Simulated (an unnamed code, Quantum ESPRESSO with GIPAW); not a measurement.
## NH4F: relaxing the structure ahead of an NMR calculation

Aim: relax the atoms of NH4F and see how far that moves its NMR shieldings.

Main program and level: Quantum ESPRESSO with GIPAW 8.0dev (patched build); DFT, PBEsol, plane-wave PAW (pslibrary 1.0.0 recipes), relaxation.

The database entry behind the starting cell differs from later determinations by our own check (the deuterated compound), so it need not match the best structure at ambient conditions.

### Step 1. Set-up

It takes space group P6_3mc (No. 186, hexagonal). Conventional cell: a = 4.436 Å, b = 4.436 Å, c = 7.158 Å, α = 90.00°, β = 90.00°, γ = 120.00°. Nearest to F lie 4 H at 1.65 to 1.70 Å. Nearest to N lie 4 H at 1.02 Å. Nearest to H lie 1 N at 1.02 Å. Nearest to H lie 1 N at 1.02 Å. Farther neighbours and most contacts between anions are not listed.

Coordinates:

```cif
data_structure
_symmetry_space_group_name_H-M 'P6_3mc'
_symmetry_Int_Tables_number 186
_cell_length_a 4.4360
_cell_length_b 4.4360
_cell_length_c 7.1580
_cell_angle_alpha 90.000
_cell_angle_beta 90.000
_cell_angle_gamma 120.000
_cell_volume 121.98
loop_
_atom_site_label
_atom_site_type_symbol
_atom_site_symmetry_multiplicity
_atom_site_Wyckoff_symbol
_atom_site_fract_x
_atom_site_fract_y
_atom_site_fract_z
_atom_site_occupancy
F1 F 2 b 0.66667 0.33333 0.50000 1
N1 N 2 b 0.66667 0.33333 0.87350 1
H1 H 6 c 0.54170 0.08340 0.92140 1
H2 H 2 b 0.66667 0.33333 0.73080 1
```

### Step 2. Relaxation

The free atoms are relaxed at fixed cell.

Contents of relax.in:

```
&control
  calculation = 'relax'
  prefix = 'x'
  outdir = './tmp/'
  pseudo_dir = './'
  nstep = 50
  forc_conv_thr = 6.0d-04
  etot_conv_thr = 1.0d-05
/
&system
  ibrav = 0
  nat = 12
  ntyp = 3
  ecutwfc = 50
  ecutrho = 340
  nbnd = 16
/
&electrons
  conv_thr = 1.0d-08
  mixing_beta = 0.7
  electron_maxstep = 100
/
&ions
/
ATOMIC_SPECIES
  F 18.998 F.pbesol-n-kjpaw_psl.1.0.0-gipaw.UPF
  N 14.007 N.pbesol-n-kjpaw_psl.1.0.0-gipaw.UPF
  H 1.008 H.pbesol-kjpaw_psl.1.0.0-gipaw.UPF
CELL_PARAMETERS angstrom
  4.43600000 0.00000000 0.00000000
  -2.21800000 3.84168869 0.00000000
  0.00000000 0.00000000 7.15800000
ATOMIC_POSITIONS crystal
  F 0.66666667 0.33333333 0.50000000
  F 0.33333333 0.66666667 0.00000000
  N 0.66666667 0.33333333 0.87350000
  N 0.33333333 0.66666667 0.37350000
  H 0.54170000 0.08340000 0.92140000
  H 0.08340000 0.54170000 0.42140000
  H 0.54170000 0.45830000 0.92140000
  H 0.45830000 0.91660000 0.42140000
  H 0.91660000 0.45830000 0.92140000
  H 0.45830000 0.54170000 0.42140000
  H 0.66666667 0.33333333 0.73080000
  H 0.33333333 0.66666667 0.23080000
K_POINTS automatic
  3 3 2 0 0 0
```

Started as:

```console
mpirun -np 4 pw.x -nk 4 -in relax.in > relax.out
```

Log:

```text
In N.pbesol-n-kjpaw_psl.1.0.0-gipaw.UPF the largest augmentation function (projectors 1 and 4, L = 1) is 9.4 times
     as large as its charge; the limit is 4.5
     Functions over the limit replaced by smooth ones with the moment of the charge, as mend_augmentation asks: 2
     This moves results (see INPUT_PW). Waves and levels in the save fit builds from 8.0dev_s219 on
     using ibrav=0 with symmetry is DISCOURAGED, use correct ibrav instead

     bravais-lattice index     =            0
     lattice parameter (alat)  =       8.3828  a.u.
     unit-cell volume          =     823.1936 (a.u.)^3
     number of atoms/cell      =           12
     number of atomic types    =            3
     number of electrons       =        32.00
     number of Kohn-Sham states=           16
     kinetic-energy cutoff     =      50.0000  Ry
     charge density cutoff     =     340.0000  Ry
     scf convergence threshold =      1.0E-08
     mixing beta               =       0.7000
     number of iterations used =            8  plain     mixing
     energy convergence thresh.=      1.0E-05
     force convergence thresh. =      6.0E-04
     Exchange-correlation= SLA-PW-PSX-PSC
                           (   1   4  10   8   0   0   0)
     nstep                     =           50

     celldm(1)=   8.382825  celldm(2)=   0.000000  celldm(3)=   0.000000
     celldm(4)=   0.000000  celldm(5)=   0.000000  celldm(6)=   0.000000

     crystal axes: (cart. coord. in units of alat)
               a(1) = (   1.000000   0.000000   0.000000 )
               a(2) = (  -0.500000   0.866025   0.000000 )
               a(3) = (   0.000000   0.000000   1.613616 )

     reciprocal axes: (cart. coord. in units 2 pi/alat)
               b(1) = (  1.000000  0.577350 -0.000000 )
               b(2) = (  0.000000  1.154701  0.000000 )
               b(3) = (  0.000000 -0.000000  0.619726 )

     PseudoPot. # 1 for F  read from file:
     ./F.pbesol-n-kjpaw_psl.1.0.0-gipaw.UPF

     PseudoPot. # 2 for N  read from file:
     ./N.pbesol-n-kjpaw_psl.1.0.0-gipaw.UPF

     PseudoPot. # 3 for H  read from file:
     ./H.pbesol-kjpaw_psl.1.0.0-gipaw.UPF

     atomic species   valence    mass     pseudopotential
     F                 7.00    18.99800     F ( 1.00)
     N                 5.00    14.00700     N ( 1.00)
     H                 1.00     1.00800     H ( 1.00)

     12 Sym. Ops. (no inversion) found ( 6 have fractional translation)

   Cartesian axes

     site n.     atom                  positions (alat units)
         1        F      tau(   1) = (   0.5000000   0.2886751   0.8068079  )
         2        F      tau(   2) = (  -0.0000000   0.5773503   0.0000000  )
         3        N      tau(   3) = (   0.5000000   0.2886751   1.4094935  )
         4        N      tau(   4) = (  -0.0000000   0.5773503   0.6026855  )
         5        H      tau(   5) = (   0.5000000   0.0722265   1.4867857  )
         6        H      tau(   6) = (  -0.1874500   0.4691260   0.6799777  )
         7        H      tau(   7) = (   0.3125500   0.3968994   1.4867857  )
         8        H      tau(   8) = (   0.0000000   0.7937989   0.6799777  )
         9        H      tau(   9) = (   0.6874500   0.3968994   1.4867857  )
        10        H      tau(  10) = (   0.1874500   0.4691260   0.6799777  )
        11        H      tau(  11) = (   0.5000000   0.2886751   1.1792305  )
        12        H      tau(  12) = (  -0.0000000   0.5773503   0.3724225  )

     number of k points=     6
                       cart. coord. in units 2pi/alat
        k(    1) = (   0.0000000   0.0000000   0.0000000), wk =   0.1111111
        k(    2) = (   0.0000000   0.0000000  -0.3098631), wk =   0.1111111
        k(    3) = (   0.0000000   0.3849002   0.0000000), wk =   0.6666667
        k(    4) = (   0.0000000   0.3849002  -0.3098631), wk =   0.6666667
        k(    5) = (   0.3333333   0.5773503   0.0000000), wk =   0.2222222
        k(    6) = (   0.3333333   0.5773503  -0.3098631), wk =   0.2222222

     Dense  grid:    87229 G-vectors     FFT dimensions: (  50,  50,  80)

     Smooth grid:    39391 G-vectors     FFT dimensions: (  40,  40,  64)

     Check: negative core charge=   -0.000005

     Initial potential from superposition of free atoms

     starting charge      31.9999, renormalised to      32.0000
     Starting wfcs are   24 randomized atomic wfcs

     Self-consistent Calculation

     iteration #  1     ecut=    50.00 Ry     beta= 0.70
     Davidson diagonalization with overlap
     ethr =  1.00E-02,  avg # of iterations =  2.0

     total energy              =    -182.40322920 Ry
     estimated scf accuracy    <       1.27529468 Ry

     iteration #  2     ecut=    50.00 Ry     beta= 0.70
     Davidson diagonalization with overlap
     ethr =  3.99E-03,  avg # of iterations =  2.0

     total energy              =    -182.77069276 Ry
     estimated scf accuracy    <       0.57195014 Ry

     iteration #  3     ecut=    50.00 Ry     beta= 0.70
     Davidson diagonalization with overlap
     ethr =  1.79E-03,  avg # of iterations =  2.0

     total energy              =    -182.86055962 Ry
     estimated scf accuracy    <       0.02047953 Ry

     iteration #  4     ecut=    50.00 Ry     beta= 0.70
     Davidson diagonalization with overlap
[...]
End of self-consistent calculation
     [one-electron energies left out]

!    total energy              =    -182.88395552 Ry
     total all-electron energy =      -626.368742 Ry
[...]
The total energy is the sum of the following terms:
     one-electron contribution =    -120.93102369 Ry
     hartree contribution      =      72.47348711 Ry
     xc contribution           =     -35.92114562 Ry
     ewald contribution        =     -61.82430999 Ry
     one-center paw contrib.   =     -36.68096334 Ry

     convergence has been achieved in   5 iterations

     Forces acting on atoms (cartesian axes, Ry/au):

[...]
Total force =     0.002900     Total SCF correction =     0.000014
     Energy error            =      1.9E-05 Ry
     Gradient error          =      1.2E-03 Ry/Bohr

     number of scf cycles    =   7
     number of bfgs steps    =   6

     energy             old  =    -182.8839365833 Ry
     energy             new  =    -182.8839555229 Ry

     CASE: energy            _new < energy            _old

     new trust radius        =       0.0081299738 bohr
     new conv_thr            =       0.0000000002 Ry

ATOMIC_POSITIONS (crystal)
[...]
XML data file
     NEW-OLD atomic charge density approx. for the potential

     Check: negative core charge=   -0.000005

     Self-consistent Calculation

[...]
Threshold (ethr) on eigenvalues was too large:
     Diagonalizing with lowered threshold

[...]
End of self-consistent calculation
     [one-electron energies left out]

!    total energy              =    -182.88397561 Ry
     total all-electron energy =      -626.368762 Ry
[...]
The total energy is the sum of the following terms:
     one-electron contribution =    -120.93530818 Ry
     hartree contribution      =      72.47552404 Ry
     xc contribution           =     -35.92188258 Ry
     ewald contribution        =     -61.82133799 Ry
     one-center paw contrib.   =     -36.68097090 Ry

     convergence has been achieved in   6 iterations

     Forces acting on atoms (cartesian axes, Ry/au):

[...]
Total force =     0.001894     Total SCF correction =     0.000006
     Energy error            =      2.0E-05 Ry
     Gradient error          =      6.7E-04 Ry/Bohr

     number of scf cycles    =   8
     number of bfgs steps    =   7

     energy             old  =    -182.8839555229 Ry
     energy             new  =    -182.8839756070 Ry

     CASE: energy            _new < energy            _old

     new trust radius        =       0.0091825981 bohr
     new conv_thr            =       0.0000000001 Ry

ATOMIC_POSITIONS (crystal)
[...]
XML data file
     NEW-OLD atomic charge density approx. for the potential

     Check: negative core charge=   -0.000005

     Self-consistent Calculation

[...]
Threshold (ethr) on eigenvalues was too large:
     Diagonalizing with lowered threshold

[...]
total energy              =    -182.88398290 Ry
[...]
iteration #  2     ecut=    50.00 Ry     beta= 0.70
     Davidson diagonalization with overlap
     ethr =  2.93E-08,  avg # of iterations =  2.0

     total energy              =    -182.88398435 Ry
     estimated scf accuracy    <       0.00000041 Ry

     iteration #  3     ecut=    50.00 Ry     beta= 0.70
     Davidson diagonalization with overlap
     ethr =  1.29E-09,  avg # of iterations =  2.0

     total energy              =    -182.88398443 Ry
     estimated scf accuracy    <       0.00000012 Ry

     iteration #  4     ecut=    50.00 Ry     beta= 0.70
     Davidson diagonalization with overlap
     ethr =  3.64E-10,  avg # of iterations =  2.0

     total energy              =    -182.88398446 Ry
     estimated scf accuracy    <       0.00000001 Ry

     iteration #  5     ecut=    50.00 Ry     beta= 0.70
     Davidson diagonalization with overlap
     ethr =  4.57E-11,  avg # of iterations =  2.0

     total energy              =    -182.88398446 Ry
     estimated scf accuracy    <          1.7E-09 Ry

     iteration #  6     ecut=    50.00 Ry     beta= 0.70
     Davidson diagonalization with overlap
     ethr =  5.31E-12,  avg # of iterations =  2.0

     End of self-consistent calculation
     [one-electron energies left out]

!    total energy              =    -182.88398446 Ry
     total all-electron energy =      -626.368771 Ry
     estimated scf accuracy    <          1.5E-11 Ry

     The total energy is the sum of the following terms:
     one-electron contribution =    -120.94577947 Ry
     hartree contribution      =      72.48051590 Ry
     xc contribution           =     -35.92335347 Ry
     ewald contribution        =     -61.81438097 Ry
     one-center paw contrib.   =     -36.68098645 Ry

     convergence has been achieved in   6 iterations

     Forces acting on atoms (cartesian axes, Ry/au):

[...]
atom    8 type  3   force =    -0.00000000   -0.00021841    0.00006892
     atom    9 type  3   force =    -0.00018915   -0.00010921    0.00006892
     atom   10 type  3   force =    -0.00018915    0.00010921    0.00006892
     atom   11 type  3   force =     0.00000000    0.00000000   -0.00011330
     atom   12 type  3   force =     0.00000000    0.00000000   -0.00011330

     Total force =     0.000599     Total SCF correction =     0.000005
     Energy error            =      8.9E-06 Ry
     Gradient error          =      2.2E-04 Ry/Bohr

     bfgs converged in   9 scf cycles and   8 bfgs steps
     (criteria: energy <  1.0E-05 Ry, force <  6.0E-04 Ry/Bohr)

     End of BFGS Geometry Optimization

     Final energy             =    -182.8839844616 Ry

     File ./tmp/x.bfgs deleted, as requested
Begin final coordinates

ATOMIC_POSITIONS (crystal)
[...]
H                0.4633669838        0.9267339675        0.4234083928
H                0.9267339675        0.4633669838        0.9234083928
H                0.4633669837        0.5366330162        0.4234083928
H                0.6666666700        0.3333333300        0.7265432043
H                0.3333333300        0.6666666700        0.2265432043
End final coordinates

     XML data file, charge density, pseudopotentials, collected wavefunctions

   JOB DONE.
```

Run time: 30 s. Hardware: 4 MPI ranks of Arm Neoverse V2, shared host; peak memory 0.44 GiB; 2 min of CPU time.

Relaxation path:

| step | energy less that of the first step (eV) | largest force (eV/Å) |
| --- | --- | --- |
| 1 | 0.0000 | 1.4449 |
| 2 | -0.2027 | 0.3231 |
| 3 | -0.2139 | 0.0554 |
| 4 | -0.2142 | 0.0478 |
| 5 | -0.2144 | 0.0439 |
| 6 | -0.2146 | 0.0385 |
| 7 | -0.2149 | 0.0301 |
| 8 | -0.2152 | 0.0173 |
| 9 | -0.2153 | 0.0059 |

The atoms that moved most (Å):

| atom | dx | dy | dz | length |
| --- | --- | --- | --- | --- |
| H5 | 0.000 | -0.039 | 0.014 | 0.042 |
| H8 | 0.000 | 0.039 | 0.014 | 0.042 |
| H6 | -0.034 | -0.019 | 0.014 | 0.042 |
| H9 | 0.034 | 0.019 | 0.014 | 0.042 |
| H7 | -0.034 | 0.019 | 0.014 | 0.042 |
| H10 | 0.034 | -0.019 | 0.014 | 0.042 |
| H11 | 0.000 | 0.000 | -0.030 | 0.030 |
| H12 | 0.000 | 0.000 | -0.030 | 0.030 |

Final coordinates:

```cif
data_structure
_symmetry_space_group_name_H-M 'P 1'
_symmetry_Int_Tables_number 1
_cell_length_a 4.4360
_cell_length_b 4.4360
_cell_length_c 7.1580
_cell_angle_alpha 90.000
_cell_angle_beta 90.000
_cell_angle_gamma 120.000
_cell_volume 121.98
loop_
_atom_site_label
_atom_site_type_symbol
_atom_site_fract_x
_atom_site_fract_y
_atom_site_fract_z
_atom_site_occupancy
F1 F 0.66667 0.33333 0.49723 1
F2 F 0.33333 0.66667 0.99723 1
N3 N 0.66667 0.33333 0.87450 1
N4 N 0.33333 0.66667 0.37450 1
H5 H 0.53663 0.07327 0.92341 1
H6 H 0.07327 0.53663 0.42341 1
H7 H 0.53663 0.46337 0.92341 1
H8 H 0.46337 0.92673 0.42341 1
H9 H 0.92673 0.46337 0.92341 1
H10 H 0.46337 0.53663 0.42341 1
H11 H 0.66667 0.33333 0.72654 1
H12 H 0.33333 0.66667 0.22654 1
```

The relaxation ends 18 meV an atom lower, with a largest force of 0.0059 eV/Å.

### Step 3. Shieldings on the relaxed structure

The current that a uniform magnetic field induces gives the shielding at each nucleus.

pw.x and gipaw.x (a patched development version of Quantum ESPRESSO), PBEsol, 55 Ry, mesh 4×4×2.

Contents of nmr.in:

```
&inputgipaw
  job = 'nmr'
  prefix = 'x'
  tmp_dir = './tmp/'
  restart_mode = 'from_scratch'
  verbosity = 'low'
  q_gipaw = 0.01
  spline_ps = .true.
  conv_threshold = 1.0d-11
  use_nmr_macroscopic_shape = .false.
  pawproj(1) = .true.
  pawproj(2) = .true.
  pawproj(3) = .true.
/
```

Started as:

```console
mpirun -np 4 gipaw.x -in nmr.in > nmr.out
```

Log:

```text
[banner, memory and clock lines left out]
[a note of our patched build left out]

     Parallelizing q-star over 1 images

     IMPORTANT: XC functional enforced from input :
     Exchange-correlation= PBESOL
                           (   1   4  10   8   0   0   0)
     Any further DFT definition will be discarded
     Please, verify this is what you really want

     In N.pbesol-n-kjpaw_psl.1.0.0-gipaw.UPF the largest augmentation function (projectors 1 and 4, L = 1) is 9.4 times
     as large as its charge; the limit is 4.5
     Functions over the limit replaced by smooth ones with the moment of the charge, as in the saved run: 2

     Check: negative core charge=   -0.000005
[...]
projs nearly linearly dependent: l=0  n1,n2= 1, 2  s=  0.99970544
[...]
WARNING: some symmetry operations do not permute x, y and z, so the susceptibility and the shape term are
     wrong: all shieldings move alike (in wurtzite BN nosym gave 13 and 6 ppm more at 3 and 6 points an axis).
     Run pw.x with nosym, and raise the mesh until the susceptibility stays

[...]
Atom  3  N   pos: (  0.500000  0.288675  1.411113)  Total sigma:         208.96
[...]
N       3    anisotropy:      0.07    eta:    0.0000
[...]
Atom  4  N   pos: ( -0.000000  0.577350  0.604305)  Total sigma:         208.96
[...]
Atom  5  H   pos: (  0.500000  0.063450  1.490026)  Total sigma:          16.22
[...]
H       5    anisotropy:     30.70    eta:    0.0176
[...]
Atom  6  H   pos: ( -0.195050  0.464738  0.683218)  Total sigma:          16.22
[...]
Atom  7  H   pos: (  0.304950  0.401288  1.490026)  Total sigma:          16.22
[...]
Atom  8  H   pos: ( -0.000000  0.802575  0.683218)  Total sigma:          16.22
[...]
Atom  9  H   pos: (  0.695050  0.401288  1.490026)  Total sigma:          16.22
[...]
Atom 10  H   pos: (  0.195050  0.464738  0.683218)  Total sigma:          16.22
[...]
Atom 11  H   pos: (  0.500000  0.288675  1.172362)  Total sigma:          16.13
[...]
H      11    anisotropy:     30.98    eta:    0.0000
[...]
Atom 12  H   pos: ( -0.000000  0.577350  0.365554)  Total sigma:          16.13
[...]
```

Elapsed: 47 s, on 4 MPI ranks; peak memory 0.38 GiB.

Before and after:

| site | atom no. | mean bond before (Å) | after (Å) | σ_iso before (ppm) | after (ppm) |
| --- | --- | --- | --- | --- | --- |
| F | 1 | 1.686 | 1.647 | 240.4 | 226.8 |
| N | 3 | 1.020 | 1.059 | 218.9 | 209.0 |
| H(1) | 5 | 1.020 | 1.059 | 17.89 | 16.22 |
| H(2) | 11 | 1.021 | 1.059 | 17.23 | 16.13 |

### Step 4. Results

```yaml
sigma_iso_of_f: 226.8 ppm
sigma_iso_of_n: 209.0 ppm
sigma_iso_of_h_1: 16.22 ppm
sigma_iso_of_h_2: 16.13 ppm
```

In words: The largest change of shielding is -13.6 ppm, on F. The largest move of an atom is 0.042 Å in the cell's frame. Hydrogen's values are less sure: spans of ¹H carry errors of some ppm on PAW files, the bulk susceptibility matters on its narrow scale, and it is treated as a fixed classical nucleus at 0 K. Groups such as NH4 often reorient fast at room temperature, which averages anisotropies and couplings that this rigid-lattice calculation keeps whole. This build of gipaw.x prints that it is not audited and that its numbers are no references by themselves. The session's other runs are not shown; 0 of its 14 runs failed.

[Banner, clock, file and message-heading lines were taken out of the pw.x and gipaw.x logs.]

[Logs are printed without paths, hosts, clocks, repeated set-up lines and the standing remarks that a program may print on its own settings, such as how far it seeks lower states.]

[Hosts, paths, dates, database ids (printed as entryN), source tags and the programs' standing remarks are cut or masked in the printed files.]
